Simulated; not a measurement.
# Where Te_F puts its levels in the gap of BaLiF3 (Pm-3m)

Wanted: the transition levels of a substitutional impurity in BaLiF3 (Pm-3m), from a cell of 80 host atoms with 1 F taken out and 1 Te put in.

Calculated with an electronic-structure code; place-levels on PBEsol runs: charge-transition levels and formation energies with image-charge correction and potential alignment at the atomic sites.

**1. Set-up**

The cell holds 80 atoms: 16 Ba, 16 Li, 47 F and 1 Te. Cell: a = 11.197 Å, b = 11.197 Å, c = 11.197 Å, α = 60.0°, β = 60.0°, γ = 60.0°. It derives from BaLiF3 (space group Pm-3m). Nearest the centre at fractional (0.500, 0.250, 0.750): Te55 at 0.00 Å, Li14 at 1.98 Å, Li53 at 1.98 Å, F49 at 2.80 Å, F40 at 2.80 Å, Ba41 at 2.80 Å, F58 at 2.80 Å, Ba71 at 2.80 Å.

Screening for the image-charge correction: ε∞ = 2.69, ε0 = 15.66, computed on the host (DFPT, PBEsol).

The cell's shortest repeat is 11.2 Å.

**2. Charge states**

A transition level is the Fermi level at which two charge states cost the same, so each charge needs its own total energy, at its own relaxed structure.

Random displacements of about 0.05 Å break the site symmetry at the start, so that the relaxation can reach a distorted minimum if there is one. Forces are taken at one point at (¼, ¼, ¼). The cell holds 1 electron more than the neutral one, with a uniform background that keeps it neutral on the whole.

One state's input; the others differ in charge, spin, start and seed, and in occupations where the table says so.

The input, qm1.relax/input.yaml:

```yaml
crystal:
  lattice:
    - [0.0, 7.91722089, 7.91722089]
    - [7.91722089, 0.0, 7.91722089]
    - [7.91722089, 7.91722089, 0.0]
  atoms:
    - { symbol: Ba, position: [0.0, 0.0, 0.0] }
    - { symbol: Ba, position: [0.25, 0.25, 0.25] }
[... 5 atom lines left out ...]
    - { symbol: F, position: [0.25, 0.25, 0.0] }
[... 3 atom lines left out ...]
    - { symbol: Ba, position: [0.25, 0.25, 0.75] }
[... 1 atom line left out ...]
    - { symbol: Li, position: [0.375, 0.375, 0.875] }
[... 11 atom lines left out ...]
    - { symbol: F, position: [0.25, 0.5, 0.0] }
[... 9 atom lines left out ...]
    - { symbol: F, position: [0.25, 0.5, 0.5] }
[... 3 atom lines left out ...]
    - { symbol: F, position: [0.25, 0.5, 0.75] }
    - { symbol: Ba, position: [0.5, 0.0, 0.0] }
[... 4 atom lines left out ...]
    - { symbol: F, position: [0.75, 0.0, 0.0] }
[... 2 atom lines left out ...]
    - { symbol: F, position: [0.5, 0.25, 0.0] }
[... 2 atom lines left out ...]
    - { symbol: Ba, position: [0.75, 0.25, 0.75] }
    - { symbol: Li, position: [0.625, 0.125, 0.625] }
[... 1 atom line left out ...]
    - { symbol: Te, position: [0.5, 0.25, 0.75] }
    - { symbol: F, position: [0.75, 0.0, 0.5] }
    - { symbol: F, position: [0.5, 0.0, 0.75] }
    - { symbol: F, position: [0.75, 0.25, 0.5] }
    - { symbol: F, position: [0.5, 0.25, 0.5] }
    - { symbol: F, position: [0.75, 0.0, 0.75] }
[... 10 atom lines left out ...]
    - { symbol: Ba, position: [0.5, 0.5, 0.5] }
[... 4 atom lines left out ...]
    - { symbol: F, position: [0.75, 0.5, 0.5] }
    - { symbol: F, position: [0.5, 0.5, 0.75] }
[... 2 atom lines left out ...]
    - { symbol: F, position: [0.75, 0.5, 0.75] }
  host:
    repeats: [2, 2, 2]
    atoms:
      - { symbol: Ba, position: [0.0, 0.0, 0.0] }
      - { symbol: Ba, position: [0.5, 0.5, 0.5] }
      # ... 8 more atoms of the perfect host
total_charge: -1
basis:
  ecutwfc: 420
  xc_grid: 2
hamiltonian:
  xc: pbesol
kpoints:
  mp_grid: { grid: [1, 1, 1], shift: [0.25, 0.25, 0.25] }
scf:
  occupations: { method: fixed }
  max_iter: 60
output:
  forces: true
  charged_corrections:
    epsilon: 2.69
    static_epsilon: 15.66
    defect_position: [0.5, 0.25, 0.75]
relax:
  f_tol: 0.02
  max_steps: 80
  random_displacement: { amplitude: 0.05, seed: 5696 }
checkpoint:
  write: "../qm1.relax.run"
  compress: false
  write_wavefunctions: true
  write_every: 100000
```

Launch:

```
> dft run input.yaml --threads 4 --pin off --max-ram 6594MiB --backend cpu --events-out ev --progress --plain --runs-dir out
```

The run of this state that the levels use, under PBEsol:

The input, qm1.point/input.yaml:

```yaml
crystal:
  checkpoint: "../qm1.relax.run"
  host: checkpoint
total_charge: -1
basis:
  ecutwfc: 420
  xc_grid: 2
hamiltonian:
  xc: pbesol
kpoints:
  mp_grid: { grid: [1, 1, 1], shift: [0.25, 0.25, 0.25] }
scf:
  occupations: { method: fixed }
  max_iter: 60
output:
  forces: true
  eigenvalues: true
  charged_corrections:
    epsilon: 2.69
    static_epsilon: 15.66
    defect_position: [0.5, 0.25, 0.75]
  eigenstates: { localisation: true }
  populations: true
  band_densities: [{ bands: [v1, v1] }, { bands: [c1, c1] }]
  write_density: true
  write_potential: true
  volumetric_format: npy
  elf: true
checkpoint:
  read: "../qm1.relax.run"
  write: "../qm1.point.run"
  compress: false
  write_wavefunctions: false
  write_every: 100000
```

Relaxations under PBEsol at one point at (¼, ¼, ¼); times on 4 threads of Arm Neoverse V2, shared host:

| charge | moment (μB) | occupations | outcome | steps | largest displacement against the far atoms (Å) | time |
| --- | --- | --- | --- | --- | --- | --- |
| −1 | 0 | fixed | converged | 6 | 0.42 | 95 s |
| 0 | 1 | fixed | converged | 7 | 0.48 | 4.1 min |

Single points under PBEsol at one point at (¼, ¼, ¼); times on 4 threads of Arm Neoverse V2, shared host:

| charge | moment (μB) | occupations | outcome | time |
| --- | --- | --- | --- | --- |
| −1 | 0 | fixed | converged | 20 s |
| 0 | 1 | fixed | converged | 49 s |

Distances (Å) from Te55 to the nearest atoms after relaxation with PBEsol:

| charge | moment (μB) | 1. | 2. | 3. | 4. | 5. | 6. |
| --- | --- | --- | --- | --- | --- | --- | --- |
| −1 | 0 | Li 2.40 | Li 2.40 | Ba 3.02 | Ba 3.02 | Ba 3.02 | Ba 3.02 |
| 0 | 1 | Li 2.46 | Li 2.46 | F 2.97 | F 2.97 | F 2.98 | F 2.98 |

**3. place-levels, PBEsol**

A charged cell interacts with its images and the background, and its potential has another zero than the host's. place-levels removes the first by a point-charge model, screened by the static dielectric constant since the ions have relaxed around the charge, and the second by comparing potentials at atoms far from the defect.

The host is a run of the defect-free crystal in the same cutoffs, grids and k-points, so that basis and sampling errors cancel in part in the differences. Chemical potentials are energies per atom of F (F2 molecule) and Te (trigonal tellurium), run with the same functional and cutoff.

The input, levels.point.yaml:

```yaml
host:
  run: host.point.run
states: [qm1.point.run, q0_M1.point.run]
geometry_from:
  qm1.point.run: qm1.relax.run
  q0_M1.point.run: q0_M1.relax.run
chemical_potentials:
  F:
    energy: -797.642924
    dataset: <sha256 of the dataset>
  Te:
    energy: -6901.512744
    dataset: <sha256 of the dataset>
```

Launch:

```
> dft place-levels levels.point.yaml -- --threads 4 --pin off --max-ram 6594MiB
```

Numbers of over 12 decimals in the logs are rounded to 6 here.

What it wrote:

```text
[... repeated set-up lines and file paths are left out, and long positions are rounded to six places ...]
(0/-1) 4.049 eV above the valence edge, 2.556 eV under the conduction edge
formation energy of charge 0: +9.754 eV with the Fermi level at the valence edge
formation energy of charge -1: +13.803 eV with the Fermi level at the valence edge
  edges by pbesol of host.levels_from (<dir>), its mesh sampled to repeats of 11.20 Å (the valence edge +0.014 eV and the conduction edge -0.190 eV from those of the host's own run), gap 6.605 eV; the host is sampled to repeats of 11.20 Å
  the defect's cells are sampled to repeats of 11.20 Å, like sampling
  charge 0: +0.000 eV for its dipole among its images, +0.000 omitted
  charge -1: -141703.2936 eV with its correction of -0.056 eV, at epsilon 15.66, aligned at sites: +0.1886 eV, mean over 27 atomic sites at or beyond 5.60 Å from the defect at [0.5000, 0.2500, 0.7500], with +0.008873 for the charge's moments and without [...]
  of states[1] (q0_M1.point.run): its alignment with the host at atomic sites is doubtful: the mean over the far sites moves by +0.0670 eV from their farther parts to their nearer, more than 0.05 eV. [...]
  of states[0] (qm1.point.run): how wide its charge is, is not read beside other atoms or cores, and a band state would take no correction. [...]
Finding the band edges on the unit cell
Warning: crystal.symmetry: narrowed to the stabiliser of the k-point mesh — unitary ops 96 → 24; [...]
scf.lower_state_search is light: the run mostly follows only what its SCF or, in some runs, a test of equal spin channels shows. [...]
Engine: dft, aarch64-unknown-linux-gnu
Pseudopotentials: kind: paw
Pseudopotential: Ba, paw, valence charge 10, recommended cutoff 420 eV (normal), Ba.paw, content sha256 <sha256 of the dataset>
Pseudopotential: Li, paw, valence charge 3, recommended cutoff 420 eV (normal), Li.paw, content sha256 <sha256 of the dataset>
Pseudopotential: F, paw, valence charge 7, recommended cutoff 420 eV (normal), F.paw, content sha256 <sha256 of the dataset>
Functional definition: PBEsol
  name "PBEsol"
  cite "Perdew et al., Phys. Rev. Lett. 100, 136406 (2008) doi:10.1103/PhysRevLett.100.136406"
  cite "Perdew, Burke & Ernzerhof, Phys. Rev. Lett. 77, 3865 (1996) doi:10.1103/PhysRevLett.77.3865"
  parent pbesol
  exchange = pbesol_x
  correlation = pbesol_c
Crystal: 10 atoms, lattice volume = 124.068 Å³
Basis set: ecut = 420 eV, 2421 PW (Γ), exchange–correlation on 80×80×80 points (8 copies of the dense FFT grid, shifted against one another)
Bands: 44, of which v1, the nominal top of the filled ones, is band 34 counted from 1 (33 counted from 0)
Symmetry: 24 space group operations
k-points: 4 of 8
Non-local potential: Ba, projectors of the file, l = 0: 3, l = 1: 2, l = 2: 2, l = 3: 2
Non-local potential: Li, projectors of the file, l = 0: 3, l = 1: 2, l = 2: 1
Non-local potential: F, projectors of the file, l = 0: 2, l = 1: 2, l = 2: 1
PAW form: soft (Blöchl's): semilocal exchange-correlation on the pseudo side does not see the compensation charge
PAW frozen core: Ba, regenerated for the run's functional, and the local potential with it (the file was generated under x = pbe(κ = 0.804, μ = 0.219515), c = pbe(β = 0.066725))
PAW frozen core: F, regenerated for the run's functional, and the local potential with it (the file was generated under x = pbe(κ = 0.804, μ = 0.219515), c = pbe(β = 0.066725))
PAW one-centre angular grid: Ba, 194 points (default); XC on 64 Gauss nodes
PAW one-centre angular grid: Li, 110 points (default); XC on 64 Gauss nodes
PAW one-centre angular grid: F, 110 points (default); XC on 64 Gauss nodes
Initial density: superposition of atomic densities (neutral atoms: chi_scale 0, normalization atom), corrected by the library's trained network
Initial wavefunctions: pseudopotential atomic-orbital guess
Functional: x = pbesol(κ = 0.804, μ = 0.123457), c = pbesol(β = 0.046)
SCF iter   1: F=—  HF=-16952.335586 eV  |F-HF|=—  |Δ(HF+E_count)|=         —  Δρ=1.46e-2  dr2=1.67e-1  ethr=1.77e-3  ⟨swp⟩=5.2  Hψ=680  notcnv=0  defer=32
all-band conjugate gradients solve this SCF's bands
preconditioner: auto → Resta (q_TF=auto, 2.468 Å⁻¹)  ε∞=3.5  [insulator: Δε(μ)=6.596 eV  Ē_g=16.820 eV  n_scr=26 (ndim 8)  ℏωp=26.7 eV  f_vac=0.000  ε∞_Penn≈3.5]
SCF iter   2: F=—  HF=-16952.286000 eV  |F-HF|=—  |Δ(HF+E_count)|=   4.96e-2  Δρ=2.66e-3  dr2=3.06e-3  ethr=2.45e-4  ⟨swp⟩=2.2  Hψ=331  notcnv=0  defer=31
SCF iter   3: F=—  HF=-16952.285492 eV  |F-HF|=—  |Δ(HF+E_count)|=   5.08e-4  Δρ=9.78e-4  dr2=7.44e-4  ethr=4.51e-6  ⟨swp⟩=2.2  Hψ=303  notcnv=0  defer=32
SCF iter   4: F=—  HF=-16952.285618 eV  |F-HF|=—  |Δ(HF+E_count)|=   1.26e-4  Δρ=1.88e-4  dr2=2.89e-5  ethr=1.09e-6  ⟨swp⟩=2.0  Hψ=302  notcnv=0  defer=32
SCF iter   5: F=—  HF=-16952.285680 eV  |F-HF|=—  |Δ(HF+E_count)|=   6.20e-5  Δρ=2.13e-5  dr2=4.48e-7  ethr=4.25e-8  ⟨swp⟩=2.2  Hψ=268  notcnv=0  defer=23
SCF iter   6: F=-16952.285681 eV  HF=-16952.285681 eV  |F-HF|=1.17e-8  |Δ(HF+E_count)|=   7.72e-7  Δρ=2.77e-6  dr2=8.86e-9  ethr=1.47e-10  ⟨swp⟩=12.8  Hψ=966  notcnv=0
SCF 1 converged in 6 iterations: F = -16952.285681 eV  dr2 = 8.86e-9
  greatest PAW one-centre occupation: 1.000 electrons in one spin orbital (limit 2), on the Li atom at site 3 (counted from 0), in its partial waves of l = 0
NSCF: frozen V_eff on 32 k-points
NSCF: frozen V_eff on 32 k-points
[...]
SCF converged after 6 iterations
Free energy (F): -16952.285681 eV
Harris-Foulkes:  -16952.285681 eV  (|F-HF|=1.17e-8)
Internal energy: -16952.285681 eV  (E = F + TS)
E sigma→0 (E₀):  -16952.285681 eV
Fermi energy:    5.045089 eV
--- Per-component energies (eV) ---
  E_band       = -283.002185
  E_kinetic    = 1626.888685
  E_local      = -3771.674302  (includes V_loc(G=0)·N_el)
  E_nonlocal   = 493.028220
  E_hartree    = 1388.723145
  E_xc         = -833.771735
  E_vxc        = -916.510333  (∫ρ·V_xc dr)
  E_paw        = -11481.996333  (= ΣΔE_a)
  E_vpaw       = -492.192065  (= ΣTr[D̂ρ^β])
  E_aug_tail   = 0.012336  (compensation charges beyond the density's cutoff)
  E_ewald      = -4374.053218
  E_core_change = 0.557522  (= ΣΔE_core)
  E_smearing   = -0.000000  (= −TS)
  E_closure    = 0.000000  (closes the sum)
  Σ components = -16952.285681   (vs F -16952.285681, Δ=0.00e0)
  [band-id]    e_kinetic+e_local+e_nonlocal+2·e_hartree+e_vxc+e_vpaw+e_augmentation_tail = -283.001169   (vs E_band -283.002185, Δ=1.02e-3)
--- Band table (eV) ---
  k-point 0: bands = ["-34.9769", "-34.9722", "-18.3429", "-17.9890", [... 36 left out ...] "15.0882", "15.0882", "15.1313", "16.5856"]
  k-point 1: bands = ["-34.9748", "-34.9742", "-18.1557", "-18.1058", [... 36 left out ...] "15.1297", "15.2716", "15.4259", "15.4464"]
  [... further k-points left out ...]
  band table: 44 of 44 bands, residual norms ≤ 1.0e-3 eV; checked for missing levels (by up to 5 random probe vectors, on a GPU possibly others besides, in at most 1 round, or by a solve in the whole basis): settled at every k-point
Analysis tables were printed to stdout; those that stand in <dir> are files there too
```

Run time: 8.5 s. Hardware: 4 threads of Arm Neoverse V2, shared host.

Levels between the charges placed, in eV above the valence top:

|  | gap (eV) | (0/−1) |
| --- | --- | --- |
| PBEsol | 6.60 | 4.05 |

Corrections by state:

| charge | moment (μB) | image terms and alignment (eV) | band filling (eV) | ε used | over the lowest of its charge, as the program ranks them, band filling apart (eV) |
| --- | --- | --- | --- | --- | --- |
| 0 | 1.0 | 0.000 | - | - | 0.000 |
| −1 | 0.0 | -0.056 | - | 15.66 | 0.000 |

From the program's caveats on the states, each cut to its opening words:

- charge 0 (1 μB): its alignment with the host at atomic sites is doubtful: the mean over the far sites moves by +0.0670 eV from their farther parts to their nearer, more than [...]
- charge 0 (1 μB), −1: its displacements don't fall off away from the defect: farther atoms stand 0.063 Å off the host's places
- charge 0 (1 μB): flagged: stability check not made
- charge −1: how wide its charge is, is not read beside other atoms or cores, and a band state would take no correction
- charge −1: its alignment with the host at atomic sites is doubtful: the mean over the far sites moves by +0.1690 eV from their farther parts to their nearer, more than [...]

Chemical potentials of the elements' reference phases, run alike. Formation energies (elemental references), with the Fermi level at the valence top and at the conduction bottom (gap 6.60 eV):

| charge | at valence top (eV) | at conduction bottom (eV) | correction included (eV) |
| --- | --- | --- | --- |
| 0 | 9.75 | 9.75 | 0.00 |
| −1 | 13.80 | 7.20 | -0.06 |

(Fermi level (eV), lowest formation energy (eV)): (0.00, 9.75), (0.60, 9.75), (1.20, 9.75), (1.80, 9.75), (2.40, 9.75), (3.00, 9.75), (3.61, 9.75), (4.21, 9.60), (4.81, 9.00), (5.41, 8.40), (6.00, 7.80), (6.60, 7.20)

Transition levels lie at 4.05 eV (0/−1) above the valence top.

**4. Summary of results**

```
gap of the host                                                             : 6.60 eV (PBEsol)
level (0/minus 1)                                                           : 4.05 eV above the valence top
lowest of the charges placed, just above the valence top (0.02 eV)          : 0
lowest of the charges placed, just below the conduction bottom (0.02 eV)    : −1
lowest formation energy at mid-gap of the charges run, elemental references : 9.75 eV
```

Of the charges placed (−1 and 0), the lowest changes at 4.05 eV (0/−1) above the valence top, in a gap of 6.60 eV. Charges above 0 and below −1 were not placed, so these runs say nothing of levels that involve them. States placed: 0 at 1 μB; −1 at 0 μB. Other spin states or structures, where not listed, weren't placed. Te is taken at its element; compounds, which aren't counted here, bound the chemical potentials and would shift these formation energies. The program doubts the alignment of potentials for at least one state, a sign that the cell is small. What this leaves open: one k-point off the zone centre stands for the whole zone; PBEsol makes the gap too small and tends to spread out bound carriers; where a gas molecule sets a chemical potential or the host's formation energy, its binding is uncorrected; spin–orbit coupling, which can matter with heavy atoms, is left out.

[Logs are printed without paths, hosts, clocks, repeated set-up lines and the standing remarks that a program may print on its own settings, such as how far it seeks lower states.]

[Hosts, paths, dates, database ids (printed as entryN), source tags and the programs' standing remarks are cut or masked in the printed files.]

[Where a table of states has a column of steps, it counts the stored structures, which are thinned; the runs took as many ionic steps or more.]

[A defect's name tells the site on which it was built; relaxed atoms can leave that site.]

[For some hosts the program warned that the k-mesh of the response run may be too coarse for force constants and the static dielectric constant; such warnings are not shown here.]
